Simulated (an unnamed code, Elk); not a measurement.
**RbLuSeS (model structure): second-harmonic generation and kin**

Aim: the second-order susceptibility of RbLuSeS (model structure), which has no centre of inversion. The structure is a model built here, which may or may not match a known phase. It was built so: 1 of the 2 Se atoms of the cell replaced by S in the R-3m structure of RbLuSe2. The cell is first relaxed with the unnamed code.

Program: Elk 11.2.3 (patched build). Level of theory: DFT, LDA, all-electron APW+lo, Dirac cores, scalar-relativistic bands, independent-particle optical response without local fields. Results are calculated unless marked as measured.

This is a report of a sequence of runs, with most program output left out.

## 1. Set-up

It takes space group R3m (No. 160, trigonal). The conventional cell has a = 4.043 Å, b = 4.043 Å, c = 23.121 Å, α = 90.00°, β = 90.00°, γ = 120.00°. Lu has 3 S at 2.78 Å and 3 Se at 2.78 Å nearest. Nearest to Rb lie 3 Se at 3.31 Å and 3 S at 3.31 Å. Se has 3 Lu at 2.78 Å and 3 Rb at 3.31 Å nearest. Nearest to S lie 3 Lu at 2.78 Å and 3 Rb at 3.31 Å. 1 of the 2 Se atoms of the cell replaced by S in the R-3m structure of RbLuSe2. Farther neighbours and most contacts between anions are not listed.

Coordinates:

```cif
data_structure
_symmetry_space_group_name_H-M 'R3m:H'
_symmetry_Int_Tables_number 160
_cell_length_a 4.0432
_cell_length_b 4.0432
_cell_length_c 23.1213
_cell_angle_alpha 90.000
_cell_angle_beta 90.000
_cell_angle_gamma 120.000
_cell_volume 327.34
loop_
_atom_site_label
_atom_site_type_symbol
_atom_site_symmetry_multiplicity
_atom_site_Wyckoff_symbol
_atom_site_fract_x
_atom_site_fract_y
_atom_site_fract_z
_atom_site_occupancy
Lu1 Lu 3 a 0.33333 0.66667 0.16667 1
Rb1 Rb 3 a 0.00000 0.00000 0.00000 1
Se1 Se 3 a 0.66667 0.33333 0.10154 1
S1 S 3 a 0.00000 0.00000 0.23179 1
```

## 2. Relaxation

The structure was built or cut out here, so it is relaxed before any spectrum is computed.

This step: DFT, LDA, plane-wave PAW, default files, scalar-relativistic, relaxation (unnamed code).

The input, input.yaml:

```yaml
crystal:
  lattice:
    - [2.02161893, 1.16718224, 7.70709377]
    - [-2.02161893, 1.16718224, 7.70709377]
    - [0.0, -2.33436447, 7.70709377]
  atoms:
    - { symbol: Lu, position: [0.5, 0.5, 0.5] }
    - { symbol: Rb, position: [0.0, 0.0, 0.0] }
    - { symbol: Se, position: [0.23179, 0.23179, 0.23179] }
    - { symbol: S, position: [0.76821, 0.76821, 0.76821] }
kpoints:
  mp_grid: { grid: [7, 7, 7] }
scf:
  occupations: { method: fermi_dirac, width: 0.05 }
hamiltonian:
  xc: lda
output:
  forces: true
  stress: true
relax:
  f_tol: 0.02
  max_steps: 50
  cell: {}
```

Run with:

```sh
$ dft run input.yaml --threads 2 --pin off --max-ram 5120MiB --backend cpu --events-out ev --progress --plain --runs-dir out
```

Run time: 50 s. Hardware: 2 threads of Arm Neoverse V2, shared host; peak memory 0.46 GiB.

Step by step:

```tsv
step	energy less that of the first step (eV)	largest force component (eV/Å)	pressure (GPa)	volume (Å³)
1	0.0000	0.9493	-2.99	109.11
2	0.0129	1.3369	1.92	101.64
3	-0.1130	0.0692	-0.32	103.78
4	-0.1141	0.0653	-0.05	102.94
5	-0.1145	0.0085	0.01	102.98
6*	-0.1138	0.0086	0.01	102.98
```

Relaxation steps marked * repeat the geometry before them on a plane-wave basis chosen anew for their cell, so energy and pressure can jump there. Relaxation step 2 was tried and not accepted.

Forces are held to the 6 operations that the run works with; a distortion that breaks them can't arise in this run.

```tsv
conventional cell, symmetrised	before	after	change
a (Å)	4.043	3.959	-2.1 %
b (Å)	4.043	3.959	-2.1 %
c (Å)	23.121	22.763	-1.5 %
volume (Å³/atom)	27.28	25.75	-5.6 %
```

The atoms that moved most (Å, as changes of fractional coordinates times the final cell):

```tsv
atom	dx	dy	dz	length
Lu1	0.000	0.000	-0.074	0.074
Rb2	0.000	0.000	0.049	0.049
S4	0.000	0.000	0.024	0.024
```

The relaxation ends with a largest force component of 0.0086 eV/Å and a pressure of 0.01 GPa.

## 3. Ground state

The self-consistent density comes first; it also tells whether there is a gap, which decides the occupations and the need for a Drude term.

This step: DFT, LDA, all-electron APW+lo, Dirac cores, scalar-relativistic bands, ground state (Elk 11.2.3 (patched build)).

The input, elk.in:

```
tasks
  0
  120

xctype
  3

nempty
  10

lorbcnd
  .true.

rgkmax
  7.0

swidth
  0.0018375

maxscl
  100

epsengy
  1e-05

sppath
  './'

avec
  3.7404809877 2.1595677082 14.3385531714
  -3.7404809877 2.1595677082 14.3385531714
  0.0000000000 -4.3191354072 14.3385531729

atoms
  4
  'Lu.in'
  1
  0.4967288538 0.4967288538 0.4967288538   0.000 0.000 0.000
  'Rb.in'
  1
  0.0021578470 0.0021578470 0.0021578470   0.000 0.000 0.000
  'Se.in'
  1
  0.2318707827 0.2318707827 0.2318707827   0.000 0.000 0.000
  'S.in'
  1
  0.7692425165 0.7692425165 0.7692425165   0.000 0.000 0.000

ngridk
  6 6 6

vkloff
  0.2500 0.5000 0.6250
```

Run with:

```sh
$ OMP_NUM_THREADS=2 elk
```

This step gave:

```
total energy           : -20376 Ha
Fermi energy           : 5.103 eV
DOS at the Fermi level : 2.93e-8 states/eV/cell
gap on the k-mesh      : 1.738 eV
direct gap on the mesh : 2.586 eV
```

There is a gap, 1.74 eV on this mesh (points off the mesh can give less).

## 4. Independent particles

With the density converged, the vertical transitions are summed over the zone.

This step: DFT, LDA, all-electron APW+lo, Dirac cores, scalar-relativistic bands, independent-particle optical response without local fields (Elk 11.2.3 (patched build)).

Changes to elk.in since step 3:

```diff
@@ -1,4 +1,7 @@
 tasks
-  0
-  120
+  121
+
+optcomp
+  1 1
+  3 3
 
@@ -17,9 +20,7 @@
 swidth
-  0.0018375
+  0.0036749
 
-maxscl
-  100
-
-epsengy
-  1e-05
+wplot
+  400 100 0
+  0.0 1.10248
```

Run with:

```sh
$ OMP_NUM_THREADS=2 elk
```

This step gave:

| Property | Result |
| --- | --- |
| electronic dielectric constant ε∞, mean over x, y and z (by symmetry where fewer were run) | 6.468 |

The Im ε has structure finer than the step of the table below, so its rows give means over 1 eV, whole bins alone (the curve runs from 0 to 23.6 eV). Peaks (eV: height): E ∥ x 3.3: 11.3, 7.0: 8.37; E ∥ z 3.3: 5.21, 4.2: 5.05, 6.1: 7.52, 7.3: 8.07.

Sum at mesh points, not converged in k; values under the direct gap are tails of Lorentzian lines. The Im ε by photon energy; means over each step:

```tsv
photon energy (eV)	E ∥ x	E ∥ z
1	0.0725	0.0452
2	0.388	0.196
3	6.96	3.03
4	4.91	4.58
5	4.62	4.49
6	6.79	6.96
7	7.44	7.35
8	4.22	6.25
9	2.90	3.67
10	2.16	2.32
11	1.50	1.36
12	1.35	1.01
13	1.31	1.01
14	1.36	0.888
15	1.51	1.32
16	1.26	1.32
17	1.11	1.04
18	0.897	0.843
19	0.714	0.883
20	0.575	0.860
21	0.428	0.546
22	0.461	0.330
23	0.439	0.283
```

## 5. Second-harmonic generation

The second-order response, which needs sums over three bands.

This step: DFT, LDA, all-electron APW+lo, Dirac cores, scalar-relativistic bands, independent-particle second-harmonic generation (Elk 11.2.3 (patched build)).

Changes to elk.in since step 4:

```diff
@@ -1,7 +1,9 @@
 tasks
-  121
+  125
 
 optcomp
-  1 1
-  3 3
+  1 1 2
+  1 1 3
+  3 1 1
+  3 3 3
 
@@ -23,4 +25,4 @@
 wplot
-  400 100 0
-  0.0 1.10248
+  240 100 0
+  0.0 0.2205
```

Run with:

```sh
$ OMP_NUM_THREADS=2 elk
```

Read-outs, printed or worked out from the files:

| Quantity | Value |
| --- | --- |
| largest chi(2) component at low energy | 31.21 pm/V |
| largest chi(2) at a resonance | 483.8 pm/V |

Sum at mesh points, not converged in k. |χ(2)(−2ω;ω,ω)| against pump photon energy:

```tsv
pump photon energy (eV)	xxy (pm/V)	xxz (pm/V)	zxx (pm/V)	zzz (pm/V)
0.25	33.7	32.4	31.6	13.1
0.50	46.6	36.5	34.3	14.3
0.75	70.5	45.5	39.7	16.9
1.00	119	66.1	50.6	22.4
1.25	255	129	82.2	37.2
1.50	448	250	177	71.0
1.75	408	270	178	90.5
2.00	214	157	84.3	34.8
2.25	186	110	198	51.9
2.50	109	139	225	55.6
2.75	66.7	110	183	40.2
3.00	61.3	61.2	198	39.8
3.25	18.9	100	178	19.8
3.50	43.4	24.9	17.6	4.87
3.75	22.1	21.4	34.4	32.5
4.00	44.6	12.4	57.3	19.4
4.25	41.5	8.74	70.8	21.3
4.50	40.8	8.88	46.6	27.4
4.75	33.3	10.2	44.5	24.3
5.00	31.4	6.35	40.6	17.3
5.25	33.6	9.47	31.7	15.0
5.50	29.8	4.29	23.4	15.4
5.75	29.4	14.1	13.7	24.9
```

## 6. Summary of results

| Item | Value |
| --- | --- |
| electronic dielectric constant ε∞, mean over x, y and z (by symmetry where fewer were run) (independent particles) | 6.47 |
| largest chi(2) component at low energy (second-harmonic generation, xxz) | 31.2 pm/V |

The largest component at low energy is 31.2 pm/V; the highest resonance of the components run reaches 484 pm/V on the program's fine grid, a height that hangs on mesh and broadening. Excitons and phonon-assisted transitions are missing, and so are local fields; LDA gaps are as a rule too small, which pulls the onset down and ε∞ up. Spin-orbit coupling is left out although heavy atoms are present. The curves end at 24 eV, about where the summed bands run out. In the base run the sum runs over mesh points 0.31 Å⁻¹ apart with no interpolation, so peaks are partly noise of the mesh, and static values can be far off. The mesh is shifted off Γ, so gaps read from it can miss the band edges. These are independent-particle sums without local fields or excitons, and a gap that is too small makes χ(2) too large. The shifted mesh holds no −k partners, which leaves spurious terms in χ(2) at low energy. Second-order sums converge slowly in k, and this mesh is coarse, so single components can be off by a large factor. Besides steps told in other documents, this task had 4 steps that ran out of time; those not told in a step above aren't shown.

[Machine, clock and banner lines and Python warnings are left out of the logs.]

[Logs are printed without paths, hosts, clocks, repeated set-up lines and the standing remarks that a program may print on its own settings, such as how far it seeks lower states.]

[Hosts, paths, dates, database ids (printed as entryN), source tags and the programs' standing remarks are cut or masked in the printed files.]
